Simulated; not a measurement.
**V_F in CaF2 (Fm-3m), charge 0**

One charge state (0) of a vacancy in CaF2 (Fm-3m), run in a cell of 384 host atoms with 1 F taken out.

Main program and level: unnamed code; plane-wave PAW DFT, PBEsol; relaxation and single points of a defect supercell.

Most raw output is cut from this account.

### 1. The starting structure

The cell holds 383 atoms: 128 Ca and 255 F. Its edges and angles: a = 18.776 Å, b = 18.776 Å, c = 18.776 Å, α = 109.5°, β = 109.5°, γ = 109.5°. It derives from CaF2 (space group Fm-3m). Nearest the centre at fractional (0.500, 0.500, 0.375): Ca293 at 2.35 Å, Ca290 at 2.35 Å, Ca336 at 2.35 Å, Ca16 at 2.35 Å, F125 at 2.71 Å, F32 at 2.71 Å, F212 at 2.71 Å, F310 at 2.71 Å.

Known beforehand: the electronic dielectric constant, 2.32, and the static one, 8.08, computed on the host (DFPT, PBEsol).

The cell's shortest repeat is 18.8 Å.

The run is spin-polarised, with the moment locked to 1 μB.

### 2. Relaxation, PBEsol

Each atom starts 0.04 Å or so off its site in a random direction: a symmetric start keeps its symmetry, and would miss off-centre moves and Jahn–Teller distortions. Forces are taken at the zone centre alone. The electron count is odd, so at least one spin is unpaired; this run locks the moment at 1 μB.

Contents of q0_M1.relax/input.yaml:

```yaml
crystal:
  lattice:
    - [-5.42030279, 5.42030279, 5.42030279]
    - [5.42030279, -5.42030279, 5.42030279]
    - [5.42030279, 5.42030279, -5.42030279]
  atoms:
    - { symbol: Ca, position: [0.0, 0.0, 0.0] }
    - { symbol: Ca, position: [0.0, 0.25, 0.75] }
    - { symbol: Ca, position: [0.0, 0.5, 0.5] }
    - { symbol: Ca, position: [0.0, 0.75, 0.25] }
    - { symbol: Ca, position: [0.25, 0.0, 0.75] }
    - { symbol: Ca, position: [0.25, 0.25, 0.5] }
    - { symbol: Ca, position: [0.25, 0.5, 0.25] }
    - { symbol: Ca, position: [0.25, 0.75, 0.0] }
[... 36 atom lines left out ...]
    - { symbol: F, position: [0.75, 0.0, 0.0] }
    - { symbol: F, position: [0.75, 0.25, 0.75] }
    - { symbol: F, position: [0.75, 0.5, 0.5] }
    - { symbol: F, position: [0.75, 0.75, 0.25] }
  supercell: [2, 2, 2]
  defects: [{ vacancy: 320 }]
basis:
  ecutwfc: 420
  xc_grid: 2
hamiltonian:
  xc: pbesol
  pseudopotentials: { kind: paw, paw: { folder: soft_1 }, xc_functional: pbe }
kpoints:
  mp_grid: { grid: [1, 1, 1] }
magnetization:
  spin_polarized: true
  initial_magnetization: 1
  spin_locking: { lock_magnetization: hard }
scf:
  occupations: { method: fixed }
  max_iter: 80
output:
  forces: true
  charged_corrections:
    epsilon: 2.32
    static_epsilon: 8.08
    defect_position: [0.5, 0.5, 0.375]
relax:
  f_tol: 0.02
  max_steps: 60
  random_displacement: { amplitude: 0.04, seed: 363 }
checkpoint:
  write: "../q0_M1.relax.run"
  compress: false
  write_wavefunctions: true
  write_every: 100000
```

On the command line:

```bash
dft run input.yaml --threads 32 --pin off --max-ram 84787MiB --backend cuda --events-out ev --progress --plain --runs-dir out --max-vram 78GiB
```

It took 23 s on 1 × NVIDIA GB200 with 32 threads of Arm Neoverse V2, shared host; peak memory 11 GiB.

Relaxation path:

```tsv
step	energy less that of the first step (eV)	largest force component (eV/Å)
1	0.0000	0.7026
2	-1.5383	0.2528
3	-1.9893	0.0119
4	-1.9893	0.0119
```

The atoms that moved most (Å, from the sites as typed, ahead of the random displacement):

```tsv
atom	dx	dy	dz	length
Ca290	0.019	-0.019	0.019	0.033
Ca293	-0.017	0.020	0.018	0.032
Ca16	-0.020	-0.017	-0.018	0.032
Ca336	0.020	0.019	-0.016	0.032
F32	-0.002	-0.001	0.027	0.027
F212	0.026	0.002	0.002	0.026
F125	0.000	0.026	-0.001	0.026
F310	0.001	-0.002	-0.025	0.025
```

The largest force component ends at 0.0119 eV/Å, within the tolerance of 0.02 eV/Å. The energy fell by 1.99 eV, counted from the randomly displaced start.

The atoms nearest to the centre after the run:

```tsv
atom	distance (Å)
Ca336	2.378
Ca293	2.378
Ca16	2.380
Ca290	2.381
F32	2.683
F212	2.683
F310	2.686
F125	2.686
F356	2.688
F353	2.689
```

### 3. Single point

Contents of q0_M1.gamma/input.yaml:

```yaml
crystal:
  checkpoint: "../q0_M1.relax.run"
  host: checkpoint
basis:
  ecutwfc: 420
  xc_grid: 2
hamiltonian:
  xc: pbesol
  pseudopotentials: { kind: paw, paw: { folder: soft_1 }, xc_functional: pbe }
kpoints:
  mp_grid: { grid: [1, 1, 1] }
magnetization:
  spin_polarized: true
  initial_magnetization: 1
  spin_locking: { lock_magnetization: hard }
scf:
  occupations: { method: fixed }
  max_iter: 80
output:
  forces: true
  charged_corrections:
    epsilon: 2.32
    static_epsilon: 8.08
    defect_position: [0.5, 0.5, 0.375]
  eigenvalues: true
checkpoint:
  read: "../q0_M1.relax.run"
  write: "../q0_M1.gamma.run"
  compress: false
  write_wavefunctions: false
  write_every: 100000
```

Run time: 6.7 s. Hardware: 1 × NVIDIA GB200 with 32 threads; peak memory 5.7 GiB.

The largest moments in the atoms' spheres: Ca336 0.03, Ca293 0.03, Ca290 0.03, Ca16 0.03, F310 0.01, F32 0.01 μB.

### 4. Levels and charges at this geometry

The energy is taken again at one point at (¼, ¼, ¼), on the same structure. This run also reports how far each state near the gap is spread, and the spin density at the nuclei.

The sampling is now one point at (¼, ¼, ¼).

q0_M1.quarter/input.yaml, as its differences from q0_M1.gamma/input.yaml of step 3:

```diff
@@ -10,3 +10,3 @@
 kpoints:
-  mp_grid: { grid: [1, 1, 1] }
+  mp_grid: { grid: [1, 1, 1], shift: [0.25, 0.25, 0.25] }
 magnetization:
@@ -25,5 +25,7 @@
   eigenvalues: true
+  eigenstates: { localisation: true }
+  efg: {}
 checkpoint:
   read: "../q0_M1.relax.run"
-  write: "../q0_M1.gamma.run"
+  write: "../q0_M1.quarter.run"
   compress: false
```

Elapsed: 43 s, on 1 × NVIDIA GB200 with 32 threads; peak memory 8.2 GiB.

Under PBEsol at one point at (¼, ¼, ¼) the largest force component on this structure is 0.01 eV/Å.

From eigenstates.tsv, first k-point; energies on the run's zero. The participation number counts the atoms that a state is spread over, of 383; bands count from 0.

```tsv
spin	band	energy (eV)	occupation	participation	largest share on	share
down	1526	3.302	1.00	193.3	F221	0.01
down	1527	3.302	1.00	163.2	F89	0.01
down	1528	3.302	1.00	202.2	F187	0.01
down	1529	3.303	1.00	156.8	F272	0.01
down	1530	3.304	1.00	150.1	F272	0.02
down	1531	3.304	1.00	164.0	F272	0.01
down	1532	10.398	0.00	14.9	Ca336	0.11
down	1533	11.075	0.00	234.4	F233	0.01
down	1534	11.075	0.00	236.9	F89	0.01
down	1535	11.077	0.00	231.2	F272	0.01
down	1536	11.265	0.00	202.5	Ca336	0.02
up	1527	3.302	1.00	162.7	F89	0.01
up	1528	3.302	1.00	198.4	F188	0.01
up	1529	3.303	1.00	156.2	F272	0.01
up	1530	3.303	1.00	150.0	F272	0.02
up	1531	3.304	1.00	162.7	F272	0.01
up	1532	9.139	1.00	10.1	Ca336	0.14
up	1533	11.069	0.00	238.7	F233	0.01
up	1534	11.070	0.00	241.4	F69	0.01
up	1535	11.071	0.00	237.4	F272	0.01
up	1536	11.184	0.00	274.6	Ca293	0.01
up	1537	11.451	0.00	22.7	Ca293	0.11
```

Under PBEsol at one point at (¼, ¼, ¼), the highest filled state is spin up, spread over 10 of 383 atoms, and the lowest empty one, 1.26 eV above it, is spin down, spread over 15 of 383 atoms.

The largest moments in the atoms' spheres: Ca336 0.03, Ca293 0.03, Ca290 0.03, Ca16 0.03, F310 0.01, F32 0.01 μB.

Contact couplings A = (2/3) μ0 ge μB gN μN ρs / (2S h), for each element's most abundant magnetic isotope:

```tsv
atom	isotope	distance from the centre (Å)	contact spin density (e/Å³)	A (MHz)
F310	19F	2.69	0.302	188.4
F32	19F	2.68	0.302	188.1
F356	19F	2.69	0.301	187.7
F212	19F	2.68	0.301	187.7
F353	19F	2.69	0.300	187.3
F125	19F	2.69	0.300	187.0
Ca336	43Ca	2.38	1.01	-45.2
Ca293	43Ca	2.38	1.01	-45.0
Ca290	43Ca	2.38	1.00	-44.8
Ca16	43Ca	2.38	0.997	-44.5
```

From the caveats of place-levels on the PBEsol run of this state at one point at (¼, ¼, ¼), each cut to its opening words:

- charge 0 (1 μB): flagged: stability check not made

### 5. Results

```yaml
charge: 0
total_moment: 1.00 μB, locked in the input
energy_gained_in_the_first_finished_relaxation_of_this_state_as_set_up: 1.99 eV, from the randomly displaced start
largest_displacement_from_the_ideal_sites: 0.03 Å
atoms_nearest_to_the_centre: Ca 2.38, Ca 2.38, Ca 2.38, Ca 2.38, F 2.68, F 2.68, F 2.69, F 2.69, F 2.69, F 2.69 Å
largest_moment_in_an_atom_s_sphere: 0.03 μB on Ca336, 2.4 Å from the centre; 3 others come within a tenth of that
highest_filled_state_at_the_first_k_point: spin up, spread over 10 of 383 atoms
lowest_empty_state_at_the_first_k_point: 1.26 eV above it, spin down, spread over 15 of 383 atoms
largest_moment_in_an_atom_s_sphere: 0.03 μB on Ca336, 2.4 Å from the centre; 3 others come within a tenth of that
largest_contact_hyperfine_coupling: 188 MHz (19F, F310)
```

What this shows: At charge 0 the cell relaxes by 1.99 eV from its start (a figure that depends in part on that start) in its first finished relaxation; after the last one (PBEsol) atoms stand up to 0.03 Å from the ideal sites; at the first k-point the highest filled state is spread over 10 of 383 atoms and the lowest empty one lies 1.26 eV above it. place-levels (PBEsol) holds charge 0 at 1 μB, and puts (+1/0) at 6.03 eV above the valence top, with a gap of 7.25 eV. The energy fell by 1.989 eV from the randomly displaced start; against the sites as typed, Ca290 ends farthest off, by 0.03 Å. Limits: one k-point off the zone centre stands for the whole zone; PBEsol makes the gap too small and tends to spread out bound carriers.

[Logs are printed without paths, hosts, clocks, repeated set-up lines and the standing remarks that a program may print on its own settings, such as how far it seeks lower states.]

[Hosts, paths, dates, database ids (printed as entryN), source tags and the programs' standing remarks are cut or masked in the printed files.]

[A defect's name tells the site on which it was built; relaxed atoms can leave that site.]

[For some hosts the program warned that the k-mesh of the response run may be too coarse for force constants and the static dielectric constant; such warnings are not shown here.]
